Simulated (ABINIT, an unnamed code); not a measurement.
# Mg3ZnO4 (Pm-3m): G0W0 with ABINIT, start to end, part 3 of 3

How does a plane-wave GW calculation on Mg3ZnO4 (Pm-3m) run from the first input to the gap?

ABINIT 10.8.3; PBEsol and many-body steps on it, plane waves. Known limits of the many-body steps: not at the basis limit; d shell near the gap, gap tends to lie low; coarse k mesh.

So far. Step 4 (Empty states on the mesh, 2×2×2 mesh, 81 bands): On this mesh the gap is 2.095 eV. Step 5 (Screening, 2×2×2 mesh, 75 bands, screening to 98 eV): Local fields lower ε∞ by 4 %. On a Γ-centred mesh this coarse the value itself is usually too large, while a short band sum pulls it down.

### 6. Self-energy, 2×2×2 mesh, 75 bands, screening to 98 eV

The self-energy is evaluated for the states that the input lists, and the levels follow from it, in one-shot runs by the linearised quasiparticle equation.

This step: G0W0 on PBEsol, plane waves, norm-conserving pseudopotentials.

File run.abi:

```
acell 3*1.0 Angstrom
rprim 
  4.280077750000 0.000000000000 0.000000000000
  0.000000000000 4.280077750000 0.000000000000
  0.000000000000 0.000000000000 4.280077750000
ntypat 3
znucl 12 30 8
natom 8
typat 1 1 1 2 3 3 3 3
xred 
  0.000000000000 0.500000000000 0.500000000000
  0.500000000000 0.000000000000 0.500000000000
  0.500000000000 0.500000000000 0.000000000000
  0.000000000000 0.000000000000 0.000000000000
  0.500000000000 0.000000000000 0.000000000000
  0.500000000000 0.500000000000 0.500000000000
  0.000000000000 0.000000000000 0.500000000000
  0.000000000000 0.500000000000 0.000000000000
pp_dirpath "pseudos"
pseudos "Mg.upf, Zn.upf, O.upf"
ecut 38
ngkpt 2 2 2
nshiftk 1
shiftk 0 0 0
kptopt 1
chksymbreak 0
istwfk *1
occopt 1
irdwfk 1
optdriver 4
nband 75
gwcalctyp 0
ecutsigx 38
symsigma 1
nkptgw 2
kptgw 
  0.5000000000 0.5000000000 0.5000000000
  0.0000000000 0.0000000000 0.0000000000
bdgw 
  36 40
  35 39
ecuteps 3.6
irdscr 1
ppmodel 1
indata_prefix "in"
outdata_prefix "out"
tmpdata_prefix "tmp"
```

Started as:

```sh
OMP_NUM_THREADS=1 mpirun -n 4 abinit run.abi > log
```

Numbers of over 12 decimals in the logs are rounded to 6 here.

Output:

```text
.Version 10.8.3 of ABINIT. v10.8.2 released Aug 2026.

 Symmetries : space group Pm -3 m (#221); Bravais cP (primitive cubic)
[... echo of the input left out ...]
== DATASET  1 ==================================================================
-   mpi_nproc: 4, omp_nthreads: 1 (-1 if OMP is not activated)

--- !DatasetInfo
iteration_state: {dtset: 1, }
dimensions: {natom: 8, nkpt: 4, mband: 75, nsppol: 1, nspinor: 1, nspden: 1, mpw: 5912, }
cutoff_energies: {ecut:  38.0, pawecutdg:  -1.0, }
electrons: {nelect:   7.40000000E+01, charge:   0.00000000E+00, occopt:   1.00000000E+00, tsmear:   1.00000000E-02, }

 SIGMA: Calculation of the GW corrections

 Based on a program developped by R.W. Godby, V. Olevano, G. Onida, and L. Reining.
 Incorporated in ABINIT by V. Olevano, G.-M. Rignanese, and M. Torrent.
.Using double precision arithmetic ; gwpc =  8

[... cell and pseudopotentials left out ...]
--------------------------------------------------------------------------------

 ==== K-mesh for the wavefunctions ====
 Number of points in the irreducible wedge :     4
[... list of points left out ...]
 Together with 48 symmetry operations and time-reversal symmetry
 yields     8 points in the full Brillouin Zone.

 ==== Q-mesh for screening function ====
 Number of points in the irreducible wedge :     4
[... list of points left out ...]
 Together with 48 symmetry operations and time-reversal symmetry
 yields     8 points in the full Brillouin Zone.

 vcoul_init : cutoff-mode = AUXILIARY_FUNCTION
 q-points for optical limit:   1
     1)      0.000010    0.000020    0.000030
 setmesh: FFT mesh size selected  =    45x   45x   45
          total number of points  =        91125

 Number of electrons calculated from density =   74.0000; Expected =   74.0000
 average of density, n =  0.139856
 r_s =    1.1951
 omega_plasma =   36.0741 [eV]

 === KS Band Gaps ===
  >>>> For spin  1
   Minimum direct gap =   3.0919 [eV], located at k-point      :   0.0000  0.0000  0.0000
   Fundamental gap    =   2.0953 [eV], Top of valence bands at :   0.5000  0.5000  0.5000
                                       Bottom of conduction at :   0.0000  0.0000  0.0000
 SIGMA fundamental parameters:
 PLASMON POLE MODEL  1
 number of plane-waves for SigmaX                 5887
 number of plane-waves for SigmaC and W            171
 number of plane-waves for wavefunctions          5887
 number of bands                                    75
 number of independent spin polarizations            1
 number of spinorial components                      1
 number of k-points in IBZ                           4
 number of q-points in IBZ                           4
 number of symmetry operations                      48
 number of k-points in BZ                            8
 number of q-points in BZ                            8
 number of frequencies for dSigma/dE                 9
 frequency step for dSigma/dE [eV]                0.25
 number of omega for Sigma on real axis              0
 max omega for Sigma on real axis  [eV]           0.00
 zcut for avoiding poles [eV]                     0.10

 EPSILON^-1 parameters (SCR file):
 dimension of the eps^-1 matrix on file            171
 dimension of the eps^-1 matrix used               171
 number of plane-waves for wavefunctions          5887
 number of bands                                    75
 number of q-points in IBZ                           4
 number of frequencies                               2
 number of real frequencies                          1
 number of imag frequencies                          1

 matrix elements of self-energy operator (all in [eV])

 Perturbative Calculation

--- !SelfEnergy_ee
iteration_state: {dtset: 1, }
kpoint     : [   0.500,    0.500,    0.500, ]
spin       : 1
KS_gap     :    6.083
QP_gap     :    8.143
Delta_QP_KS:    2.061
data: !SigmaeeData |
     Band     E0 <VxcDFT>   SigX SigC(E0)      Z dSigC/dE  Sig(E)    E-E0       E
       36   5.357 -24.258 -29.605   4.913   0.795  -0.258 -24.603  -0.344   5.013
       37   5.357 -24.258 -29.605   4.913   0.795  -0.258 -24.603  -0.344   5.013
       38  11.440 -11.906  -6.507  -3.375   0.848  -0.179 -10.189   1.716  13.156
       39  11.440 -11.906  -6.507  -3.375   0.848  -0.179 -10.189   1.716  13.156
       40  11.440 -11.906  -6.507  -3.375   0.848  -0.179 -10.189   1.716  13.156

--- !SelfEnergy_ee
iteration_state: {dtset: 1, }
kpoint     : [   0.000,    0.000,    0.000, ]
spin       : 1
KS_gap     :    3.092
QP_gap     :    4.908
Delta_QP_KS:    1.816
data: !SigmaeeData |
     Band     E0 <VxcDFT>   SigX SigC(E0)      Z dSigC/dE  Sig(E)    E-E0       E
       35   4.360 -19.755 -24.992   4.918   0.792  -0.262 -20.008  -0.253   4.107
       36   4.360 -19.755 -24.992   4.918   0.792  -0.262 -20.008  -0.253   4.107
       37   4.360 -19.755 -24.992   4.918   0.792  -0.262 -20.008  -0.253   4.107
       38   7.452 -14.463  -9.739  -2.863   0.840  -0.191 -12.900   1.563   9.015
       39  11.166 -13.026  -7.383  -3.418   0.851  -0.176 -11.133   1.893  13.059

== END DATASET(S) ==============================================================
================================================================================

 -outvars: echo values of variables after computation  --------
           etotal      0.0000000000E+00
            nband          75
             nkpt           4
          spgroup         221
 [... the other variables as echoed above ...]

 Calculation completed.
```

Numbers from this step:

| Quantity | Value |
| --- | --- |
| G0W0 gap on the points computed | 4.002 eV |
| starting gap on the mesh | 2.095 eV |
| k of the valence top | 0.5, 0.5, 0.5 |
| k of the conduction bottom | 0, 0, 0 |
| Z at the valence top | 0.795 |
| Z at the conduction bottom | 0.84 |
| least direct G0W0 gap on the computed points | 4.908 eV |

The gap on the mesh goes from 2.10 eV to 4.00 eV, a correction of +1.91 eV.

Limits: finite bands, cutoff and mesh; d shell near the gap, gap tends to lie low; coarse k mesh. v1 is the top filled band, c1 the lowest empty one. The levels before and after the correction (eV, zero at the valence-band top of each column):

```
           conduction bottom  valence top
Kohn-Sham               2.10         0.00
     G0W0               4.00         0.00
```

|  | level | energy (eV) |
| --- | --- | --- |
| Kohn-Sham | (0.5 0.5 0.5) v2-v1 | 0.000 |
| Kohn-Sham | (0.5 0.5 0.5) c1-c3 | 6.083 |
| Kohn-Sham | Γ v3-v1 | -0.997 |
| Kohn-Sham | Γ c1 | 2.095 |
| Kohn-Sham | Γ c2 | 5.809 |
| G0W0 | (0.5 0.5 0.5) v2-v1 | 0.000 |
| G0W0 | (0.5 0.5 0.5) c1-c3 | 8.143 |
| G0W0 | Γ v3-v1 | -0.906 |
| G0W0 | Γ c1 | 4.002 |
| G0W0 | Γ c2 | 8.046 |

### 8. Summary of results

- PBEsol gap: 2.10 eV, indirect
- G0W0 gap on the mesh: 4.00 eV
- GW settings: 2×2×2 mesh, 75 bands, screening to 98 eV, Godby-Needs plasmon pole
- known limits: not at the basis limit; d shell near the gap, gap tends to lie low; coarse k mesh

G0W0 moves the gap on the mesh from 2.10 eV to 4.00 eV (+1.91 eV), with Z of 0.80 and 0.84 at the edges. Local fields lower the RPA ε∞ on this mesh from 4.61 to 4.42; a Γ-centred mesh this coarse tends to raise both, most where the direct gap is narrow, while a short band sum lowers them. Only 2 of the mesh's irreducible points were corrected, so a valley elsewhere could overtake. The dearest step here is «ground state». Bands and cutoff are finite, so the gap is not at the basis limit. The miss can reach some tenths of an eV and take either sign; the mesh is an error of its own. In the G0W0 run levels were corrected at 2 k points alone, so a gap called «on the mesh» is the least over those, and an edge elsewhere would be missed. The 2×2×2 mesh is coarse for this cell, which bears on the long-range parts of exchange and screening. A d shell, filled or nearly so, lies near the gap. One-shot GW converges very slowly in bands there, not always from below, and on a semilocal start the gap tends to come out low; starts rich in exact exchange can overshoot instead.

[Paths, hosts, dates, memory and timing lines, banners, echoed tables and standing remarks are left out of the program output.]

[Logs are printed without paths, hosts, clocks, repeated set-up lines and the standing remarks that a program may print on its own settings, such as how far it seeks lower states.]

[Runs of the session that timed out or met a known fault of the program may be left out.]

[Hosts, paths, dates, database ids (printed as entryN), source tags and the programs' standing remarks are cut or masked in the printed files.]

[G0W0 gaps are taken among the corrected bands and points alone; a level outside them can change the order at an edge.]

[Where the unnamed code stands beside ABINIT at settings called matched, ABINIT's density can come from a denser mesh and the files from another edition; pairs whose starting gaps differed by over 0.03 eV were left out, so agreement reads better than it is.]
